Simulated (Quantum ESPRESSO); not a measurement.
# Magnetic state of CaSi3Ir from several starts, part 2 of 2

A self-consistent run ends on one state, which hangs on the start. Several orders of CaSi3Ir are started in Quantum ESPRESSO and their energies compared.

Quantum ESPRESSO 7.5; LDA; plane waves with GBRV 1.5 LDA potentials, no spin-orbit coupling.

So far: The starting structure; Start 1: ferro +.

## Step 3: Run 2, typed as antiferro q=(0,1/2,0) +−

This order needs a doubled cell of 10 atoms. The wavevector q is in fractions of the reciprocal vectors of the crystal's primitive cell, as the cells of these inputs are built from it; moments change sign between cells as cos(2π q·R).

Input file pw.in:

```
&CONTROL
  calculation = 'scf'
  prefix = 'pwscf'
  outdir = './tmp'
  pseudo_dir = './pseudo'
  disk_io = 'nowf'
/
&SYSTEM
  ibrav = 0
  celldm(1) = 8
  nat = 10
  ntyp = 4
  ecutwfc = 40
  ecutrho = 280
  nbnd = 50
  occupations = 'smearing'
  smearing = 'fd'
  degauss = 0.00734986
  nspin = 2
  starting_magnetization(1) = 0
  starting_magnetization(2) = 0
  starting_magnetization(3) = 0.0667
  starting_magnetization(4) = -0.0667
/
&ELECTRONS
  conv_thr = 2d-08
  electron_maxstep = 150
  mixing_beta = 0.3
/
ATOMIC_SPECIES
Ca     40.0780 ca_lda_v1.uspp.F.UPF
Si     28.0850 si_lda_v1.uspp.F.UPF
Ir1   192.2170 ir_lda_v1.2.uspp.F.UPF
Ir2   192.2170 ir_lda_v1.2.uspp.F.UPF
CELL_PARAMETERS alat
  -0.4947547005156    0.4947547005156    1.1676812460340
   0.9895094010312   -0.9895094010312    2.3353624920680
   0.4947547005156    0.4947547005156   -1.1676812460340
ATOMIC_POSITIONS crystal
Ca      0.9999746500    0.4999873250    0.0000000000
Ca      0.9999746500    0.9999873250    0.0000000000
Si      0.4089519400    0.2044759700    0.0000000000
Si      0.4089519400    0.7044759700    0.0000000000
Si      0.2590425900    0.3795212950    0.5000000000
Si      0.2590425900    0.8795212950    0.5000000000
Si      0.7590425900    0.1295212950    0.5000000000
Si      0.7590425900    0.6295212950    0.5000000000
Ir1     0.6471182400    0.3235591200    0.0000000000
Ir2     0.6471182400    0.8235591200    0.0000000000
K_POINTS automatic
8 4 8 0 0 0
```

Started as:

```console
$ OMP_NUM_THREADS=1 mpirun -n 4 pw.x -nk 4 -in pw.in > pw.out
```

Output:

```text
[banner, memory and clock lines left out]
Program PWSCF v.7.5 starts

     Message from routine setup:
     using ibrav=0 with symmetry is DISCOURAGED, use correct ibrav instead

     bravais-lattice index     =            0
     lattice parameter (alat)  =       8.0000  a.u.
     unit-cell volume          =    1170.7499 (a.u.)^3
     number of atoms/cell      =           10
     number of atomic types    =            4
     number of electrons       =        74.00
     number of Kohn-Sham states=           50
     kinetic-energy cutoff     =      40.0000  Ry
     charge density cutoff     =     280.0000  Ry
     scf convergence threshold =      2.0E-08
     mixing beta               =       0.3000
     number of iterations used =            8  plain     mixing
     Exchange-correlation= SLA  PZ   NOGX NOGC
                           (   1   1   0   0   0   0   0)

     celldm(1)=   8.000000  celldm(2)=   0.000000  celldm(3)=   0.000000
     celldm(4)=   0.000000  celldm(5)=   0.000000  celldm(6)=   0.000000

     crystal axes: (cart. coord. in units of alat)
               a(1) = (  -0.494755   0.494755   1.167681 )
               a(2) = (   0.989509  -0.989509   2.335362 )
               a(3) = (   0.494755   0.494755  -1.167681 )

     reciprocal axes: (cart. coord. in units 2 pi/alat)
               b(1) = (  0.000000  1.010602  0.428199 )
               b(2) = (  0.505301  0.000000  0.214100 )
               b(3) = (  1.010602  1.010602  0.000000 )

     PseudoPot. # 1 for Ca read from file:
     ca_lda_v1.uspp.F.UPF
     Pseudo is Ultrasoft + core correction, Zval = 10.0

     PseudoPot. # 2 for Si read from file:
     si_lda_v1.uspp.F.UPF
     Pseudo is Ultrasoft + core correction, Zval =  4.0

     PseudoPot. # 3 for Ir read from file:
     ir_lda_v1.2.uspp.F.UPF
     Pseudo is Ultrasoft + core correction, Zval = 15.0

     PseudoPot. # 4 for Ir read from file:
     ir_lda_v1.2.uspp.F.UPF
     Pseudo is Ultrasoft + core correction, Zval = 15.0

     atomic species   valence    mass     pseudopotential
     Ca               10.00    40.07800     Ca( 1.00)
     Si                4.00    28.08500     Si( 1.00)
     Ir1              15.00   192.21700     Ir( 1.00)
     Ir2              15.00   192.21700     Ir( 1.00)

     Starting magnetic structure
     atomic species   magnetization
     Ca              0.000
     Si              0.000
     Ir1             0.067
     Ir2            -0.067

      2 Sym. Ops. (no inversion) found

   Cartesian axes

     site n.     atom                  positions (alat units)
         1        Ca     tau(   1) = (   0.0000000  -0.0000000   2.3353033  )
         2        Ca     tau(   2) = (   0.4947547  -0.4947547   3.5029845  )
         3        Si     tau(   3) = (   0.0000000  -0.0000000   0.9550510  )
         4        Si     tau(   4) = (   0.4947547  -0.4947547   2.1227323  )
         5        Si     tau(   5) = (   0.4947547   0.0000000   0.6049583  )
         6        Si     tau(   6) = (   0.9895094  -0.4947547   1.7726396  )
         7        Si     tau(   7) = (   0.0000000   0.4947547   0.6049583  )
         8        Si     tau(   8) = (   0.4947547   0.0000000   1.7726396  )
         9        Ir1    tau(   9) = (   0.0000000  -0.0000000   1.5112557  )
        10        Ir2    tau(  10) = (   0.4947547  -0.4947547   2.6789369  )

     number of k points=    78  Fermi-Dirac smearing, width (Ry)=  0.0073
                       cart. coord. in units 2pi/alat
        k(    1) = (   0.0000000   0.0000000   0.0000000), wk =   0.0039062
        k(    2) = (   0.1263252   0.1263252   0.0000000), wk =   0.0156250
        k(    3) = (   0.2526505   0.2526505   0.0000000), wk =   0.0156250
        k(    4) = (   0.3789757   0.3789757   0.0000000), wk =   0.0156250
        k(    5) = (  -0.5053009  -0.5053009   0.0000000), wk =   0.0078125
        [... 73 further k-points ...]

     Dense  grid:    92561 G-vectors     FFT dimensions: (  60, 120,  60)

     Smooth grid:    39967 G-vectors     FFT dimensions: (  45,  90,  45)

     Generating pointlists ...
     new r_m :   0.3016 (alat units)  2.4132 (a.u.) for type    1
     new r_m :   0.2294 (alat units)  1.8355 (a.u.) for type    2
     new r_m :   0.2294 (alat units)  1.8355 (a.u.) for type    3
     new r_m :   0.2294 (alat units)  1.8355 (a.u.) for type    4

     Initial potential from superposition of free atoms

     starting charge      72.9869, renormalised to      74.0000

     negative rho (up, down):  3.564E-01 3.564E-01
     Starting wfcs are   68 randomized atomic wfcs

     Self-consistent Calculation

     iteration #  1     ecut=    40.00 Ry     beta= 0.30
     Davidson diagonalization with overlap
     ethr =  1.00E-02,  avg # of iterations =  3.1

     negative rho (up, down):  3.231E-01 3.231E-01

     total energy              =    -570.90383314 Ry
     estimated scf accuracy    <       3.49468833 Ry

     total magnetization       =    -0.00 Bohr mag/cell
     absolute magnetization    =     0.62 Bohr mag/cell

     iteration #  2     ecut=    40.00 Ry     beta= 0.30
     Davidson diagonalization with overlap
     ethr =  4.72E-03,  avg # of iterations =  2.0

     negative rho (up, down):  3.247E-01 3.247E-01

     total energy              =    -571.76814861 Ry
     estimated scf accuracy    <       1.35105747 Ry

     total magnetization       =    -0.00 Bohr mag/cell
     absolute magnetization    =     0.28 Bohr mag/cell

     [... further iterations left out ...]

     iteration # 13     ecut=    40.00 Ry     beta= 0.30
     Davidson diagonalization with overlap
     ethr =  2.15E-09,  avg # of iterations =  2.0

     negative rho (up, down):  3.091E-01 3.091E-01

     total energy              =    -571.88300647 Ry
     estimated scf accuracy    <       0.00000002 Ry

     total magnetization       =     0.00 Bohr mag/cell
     absolute magnetization    =     0.00 Bohr mag/cell

     iteration # 14     ecut=    40.00 Ry     beta= 0.30
     Davidson diagonalization with overlap
     ethr =  2.79E-11,  avg # of iterations =  5.5

     negative rho (up, down):  3.091E-01 3.091E-01

     Magnetic moment per site  (integrated on atomic sphere of radius R)
     atom   1 (R=0.302)  charge=  8.5483  magn=  0.0000
     atom   2 (R=0.302)  charge=  8.5483  magn=  0.0000
     atom   3 (R=0.229)  charge=  1.8238  magn= -0.0000
     atom   4 (R=0.229)  charge=  1.8238  magn=  0.0000
     atom   5 (R=0.229)  charge=  1.8122  magn= -0.0000
     atom   6 (R=0.229)  charge=  1.8122  magn=  0.0000
     atom   7 (R=0.229)  charge=  1.8122  magn=  0.0000
     atom   8 (R=0.229)  charge=  1.8122  magn= -0.0000
     atom   9 (R=0.229)  charge= 11.5921  magn=  0.0001
     atom  10 (R=0.229)  charge= 11.5921  magn= -0.0001

     End of self-consistent calculation

     Number of k-points >= 100: set verbosity='high' to print the bands.

     the Fermi energy is    11.1878 ev

!    total energy              =    -571.88300649 Ry
     estimated scf accuracy    <          7.9E-09 Ry
     smearing contrib. (-TS)   =      -0.00904546 Ry
     internal energy E=F+TS    =    -571.87396104 Ry

     The total energy is F=E-TS. E is the sum of the following terms:
     one-electron contribution =    -165.25508403 Ry
     hartree contribution      =     118.37486193 Ry
     xc contribution           =    -150.46488732 Ry
     ewald contribution        =    -374.52885162 Ry

     total magnetization       =     0.00 Bohr mag/cell
     absolute magnetization    =     0.00 Bohr mag/cell

     convergence has been achieved in  14 iterations
```

Elapsed: 17 min, on 4 MPI ranks of Arm Neoverse N1, shared host; peak memory 1.5 GiB; 67 min of CPU time.

Spin moment in the atom's sphere by atom:

| atom | spin moment in the atom's sphere (μB) |
| --- | --- |
| Ca1 | 0.0000 |
| Ca2 | 0.0000 |
| Si3 | 0.0000 |
| Si4 | 0.0000 |
| Si5 | 0.0000 |
| Si6 | 0.0000 |
| Si7 | 0.0000 |
| Si8 | 0.0000 |
| Ir9 | 0.0001 |
| Ir10 | -0.0001 |

Read from the output:

```yaml
smearing_term_ts: 0.1231 eV
magnetization: 0 μB
absolute_magnetization: 0 μB
final_state: non-magnetic
```

Valence density in the ab plane at fractional z = 0.000, with atoms of Ca and Si and Ir within 0.2 Å of it. It is the smooth field of the valence electrons, not physical close to the nuclei.

Ten even steps from '_' (-0.61 × 1e0 e/Å³) to '@' (5.27 × 1e0 e/Å³), each cell a mean:
```
##%%==......................::**
--==::..........::::..........::
..............::==##**--........
..............::**@@__%%==......
................--@@__**%%::....
................::--**%%**::....
............::........::::......
................................
................................
................................
++::......................::++**
****::....................::**%%
##%%==......................::**
--==::..........::::..........::
..............::==##**--........
..............::**@@__%%==......
................--@@__**%%::....
................::--**%%**::....
............::........::::......
................................
................................
................................
++::......................::++**
****::....................::**%%
```
Columns run along a (5.8 Å), rows up along b (11.5 Å). Atoms in or near the plane, at fractional coordinates: Ca at (0.00, 0.50), Ca at (0.00, 0.00), Si at (0.41, 0.20), Si at (0.41, 0.70), Ir at (0.65, 0.32), Ir at (0.65, 0.82).

## Step 4: Run 3 (antiferro q=(1/2,1/2,1/2) +−)

The cell is doubled to 10 atoms to hold this order.

Input file pw.in:

```
&CONTROL
  calculation = 'scf'
  prefix = 'pwscf'
  outdir = './tmp'
  pseudo_dir = './pseudo'
  disk_io = 'nowf'
/
&SYSTEM
  ibrav = 0
  celldm(1) = 8
  nat = 10
  ntyp = 4
  ecutwfc = 40
  ecutrho = 280
  nbnd = 50
  occupations = 'smearing'
  smearing = 'fd'
  degauss = 0.00734986
  nspin = 2
  starting_magnetization(1) = 0
  starting_magnetization(2) = 0
  starting_magnetization(3) = 0.0667
  starting_magnetization(4) = -0.0667
/
&ELECTRONS
  conv_thr = 2d-08
  electron_maxstep = 150
  mixing_beta = 0.3
/
ATOMIC_SPECIES
Ca     40.0780 ca_lda_v1.uspp.F.UPF
Si     28.0850 si_lda_v1.uspp.F.UPF
Ir1   192.2170 ir_lda_v1.2.uspp.F.UPF
Ir2   192.2170 ir_lda_v1.2.uspp.F.UPF
CELL_PARAMETERS alat
  -0.9895094010312    0.9895094010312    2.3353624920680
   0.0000000000000    0.0000000000000    2.3353624920680
   0.0000000000000    0.9895094010312    0.0000000000000
ATOMIC_POSITIONS crystal
Ca      0.0000000000    0.9999746500    0.0000000000
Ca      0.5000000000    0.9999746500    0.0000000000
Si      0.0000000000    0.4089519400    0.0000000000
Si      0.5000000000    0.4089519400    0.0000000000
Si      0.5000000000    0.7590425900    0.5000000000
Si      0.0000000000    0.7590425900    0.5000000000
Si      0.0000000000    0.2590425900    0.5000000000
Si      0.5000000000    0.2590425900    0.5000000000
Ir1     0.0000000000    0.6471182400    0.0000000000
Ir2     0.5000000000    0.6471182400    0.0000000000
K_POINTS automatic
4 8 8 0 0 0
```

Output:

```text
     [... lines left out ...]
Program PWSCF v.7.5 starts
     [... lines left out ...]
     number of atoms/cell      =           10
     [... lines left out ...]
     number of electrons       =        74.00
     number of Kohn-Sham states=           50
     kinetic-energy cutoff     =      40.0000  Ry
     charge density cutoff     =     280.0000  Ry
     scf convergence threshold =      2.0E-08
     [... lines left out ...]
      8 Sym. Ops. (no inversion) found
     [... lines left out ...]
     number of k points=    39  Fermi-Dirac smearing, width (Ry)=  0.0073
     [... lines left out ...]
     iteration # 14     ecut=    40.00 Ry     beta= 0.30
     [... lines left out ...]
     Magnetic moment per site  (integrated on atomic sphere of radius R)
     atom   1 (R=0.302)  charge=  8.5483  magn=  0.0000
     atom   2 (R=0.302)  charge=  8.5483  magn= -0.0000
     atom   3 (R=0.229)  charge=  1.8239  magn= -0.0000
     atom   4 (R=0.229)  charge=  1.8239  magn=  0.0000
     atom   5 (R=0.229)  charge=  1.8122  magn=  0.0000
     atom   6 (R=0.229)  charge=  1.8122  magn= -0.0000
     atom   7 (R=0.229)  charge=  1.8122  magn=  0.0000
     atom   8 (R=0.229)  charge=  1.8122  magn= -0.0000
     atom   9 (R=0.229)  charge= 11.5920  magn=  0.0001
     atom  10 (R=0.229)  charge= 11.5920  magn= -0.0001
     [... lines left out ...]
     the Fermi energy is    11.1878 ev
!    total energy              =    -571.88300022 Ry
     estimated scf accuracy    <          5.0E-09 Ry
     smearing contrib. (-TS)   =      -0.00904533 Ry
     [... lines left out ...]
     total magnetization       =     0.00 Bohr mag/cell
     absolute magnetization    =     0.00 Bohr mag/cell
     convergence has been achieved in  14 iterations
```

Wall time 8.4 min (4 MPI ranks); peak memory 1.3 GiB; 34 min of CPU time.

Spin moment in the atom's sphere by atom:

| atom | spin moment in the atom's sphere (μB) |
| --- | --- |
| Ca1 | 0.0000 |
| Ca2 | 0.0000 |
| Si3 | 0.0000 |
| Si4 | 0.0000 |
| Si5 | 0.0000 |
| Si6 | 0.0000 |
| Si7 | 0.0000 |
| Si8 | 0.0000 |
| Ir9 | 0.0001 |
| Ir10 | -0.0001 |

This step gave:

* smearing term TS: 0.1231 eV
* magnetization: 0 μB
* absolute magnetization: 0 μB
* final state: non-magnetic

## Step 5: Start 4: no spin polarisation

Input file pw.in:

```
&CONTROL
  calculation = 'scf'
  prefix = 'pwscf'
  outdir = './tmp'
  pseudo_dir = './pseudo'
  disk_io = 'nowf'
/
&SYSTEM
  ibrav = 0
  celldm(1) = 8
  nat = 5
  ntyp = 3
  ecutwfc = 40
  ecutrho = 280
  nbnd = 27
  occupations = 'smearing'
  smearing = 'fd'
  degauss = 0.00734986
/
&ELECTRONS
  conv_thr = 1d-08
  electron_maxstep = 150
  mixing_beta = 0.3
/
ATOMIC_SPECIES
Ca     40.0780 ca_lda_v1.uspp.F.UPF
Si     28.0850 si_lda_v1.uspp.F.UPF
Ir    192.2170 ir_lda_v1.2.uspp.F.UPF
CELL_PARAMETERS alat
  -0.4947547005156    0.4947547005156    1.1676812460340
   0.4947547005156   -0.4947547005156    1.1676812460340
   0.4947547005156    0.4947547005156   -1.1676812460340
ATOMIC_POSITIONS crystal
Ca      0.9999746500    0.9999746500    0.0000000000
Si      0.4089519400    0.4089519400    0.0000000000
Si      0.2590425900    0.7590425900    0.5000000000
Si      0.7590425900    0.2590425900    0.5000000000
Ir      0.6471182400    0.6471182400    0.0000000000
K_POINTS automatic
8 8 8 0 0 0
```

Output:

```text
     [... lines left out ...]
Program PWSCF v.7.5 starts
     [... lines left out ...]
     number of atoms/cell      =            5
     [... lines left out ...]
     number of electrons       =        37.00
     number of Kohn-Sham states=           27
     kinetic-energy cutoff     =      40.0000  Ry
     charge density cutoff     =     280.0000  Ry
     scf convergence threshold =      1.0E-08
     [... lines left out ...]
      8 Sym. Ops. (no inversion) found
     [... lines left out ...]
     number of k points=    59  Fermi-Dirac smearing, width (Ry)=  0.0073
     [... lines left out ...]
     iteration # 12     ecut=    40.00 Ry     beta= 0.30
     [... lines left out ...]
     the Fermi energy is    11.1878 ev
!    total energy              =    -285.94150324 Ry
     estimated scf accuracy    <          6.8E-09 Ry
     smearing contrib. (-TS)   =      -0.00452279 Ry
     [... lines left out ...]
     convergence has been achieved in  12 iterations
```

Wall time 73 s (4 MPI ranks); peak memory 0.66 GiB.

Numbers from this step:

* smearing term TS: 0.06154 eV
* final state: non-magnetic (no spin polarisation)

## Step 6: Ranking

An order is kept where moments of 0.15 μB or more survive with the typed signs; meshes match where a doubled cell samples the same k points as the first cell.

Orders:

| start | final state | typed order kept | energy over the lowest (meV a seeded atom) | largest site moment (μB) | net moment (μB a cell of the first run) | mesh matched | CPU time (s) |
| --- | --- | --- | --- | --- | --- | --- | --- |
| ferro + | non-magnetic | no | 0 | 0 | 0 | yes | 589.6 |
| antiferro q=(0,1/2,0) +- | non-magnetic | no | 0 | 0 | 0 | yes | 4019 |
| antiferro q=(1/2,1/2,1/2) +- | non-magnetic | no | 0.04264 | 0 | 0 | yes | 2013 |
| no spin polarisation | non-magnetic | - | 0 | 0 | 0 | yes | 289.6 |

## Step 7: Results

```yaml
lowest_state_found: non-magnetic (from ferro +, antiferro q=(0,1/2,0) +-, antiferro q=(1/2,1/2,1/2) +- and no spin polarisation)
largest_site_moment: 0 μB
```

What this shows: The lowest state carries no moment, and no start kept one. This is the lowest of 4 collinear or spinless starts, no proof of the ground state. Energies are free energies at an electronic temperature of 1160 K, which lowers moments and differences where the moments are itinerant.

[Logs and program files are shortened in this print: banners, set-up blocks, solver, clock and traceback lines can be left out without a mark of their own.]

[Logs are printed without paths, hosts, clocks, repeated set-up lines and the standing remarks that a program may print on its own settings, such as how far it seeks lower states.]

[Hosts, paths, dates, database ids (printed as entryN), source tags and the programs' standing remarks are cut or masked in the printed files.]

[Where a cell is said to come from a database of computed structures, the database is the Materials Project.]
